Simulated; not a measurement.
### FeH2S2 (model structure) sheet: optical absorption

The cell holds 5 atoms: 1 Fe, 2 S and 2 H. Cell: a = 3.738 Å, b = 3.738 Å, c = 20.200 Å, α = 90.0°, β = 90.0°, γ = 120.0°. All O replaced by S in a single layer of FeH2O2. Vacuum lies along c.

```xyz
5
Lattice="3.7383 0.0000 0.0000 -1.8692 3.2375 0.0000 0.0000 0.0000 20.2000" Properties=species:S:1:pos:R:3
Fe    1.8692    1.0792   10.1000
S     0.0000    0.0000   11.3400
S     0.0000    2.1583    8.8600
H     0.0000    0.0000   12.6977
H     0.0000    2.1583    7.5023
```

```yaml
method: DFT, PBE, plane-wave PAW, default files, scalar-relativistic, independent-particle optical response without local fields (and 2 further levels or steps)
program: unnamed code
settings_of_one_run: response mesh 12×12×1, line width 0.1 eV, cutoff 420 eV, Gaussian occupations, smearing width 0.02 eV, geometry relaxed, collinear spin, starting moments 3 0 0 0 0 μB
cost: 3 runs, 60 s in all on 4 threads of Intel Xeon Platinum 8488C (Sapphire Rapids), shared host (the runs of this entry)
notes: The run is spin-polarised, with a total moment of 4.00 μB a cell (absolute 4.04). Values taken over the cell’s volume include its vacuum. The program’s warnings: optics gap not shown off mesh. Excitons and phonon-assisted transitions are missing, and so are local fields; PBE gaps are as a rule too small, which pulls the onset down and the polarisability up. The magnetic state comes from one start and need not be the lowest.
gap_on_the_path: 0.246 eV
static_polarisability_along_x: 13.8 Å
onset_0p5_absorbance_or_the_direct_gap_if_higher: 0.244 eV
strongest_absorbance_peak: 10.5 eV
peak_absorbance: 12.6 %
```

At this level (PBE, independent particles) the FeH2S2 sheet has a static in-plane polarisability of 13.82 Å and absorbs 0.8 % of green light at normal incidence. Lines 0.1 eV wide carry a tail of absorption under the direct gap, past the threshold already at 0.19 eV.

[Logs are printed without paths, hosts, clocks, repeated set-up lines and the standing remarks that a program may print on its own settings, such as how far it seeks lower states.]

[Hosts, paths, dates, database ids (printed as entryN), source tags and the programs' standing remarks are cut or masked in the printed files.]
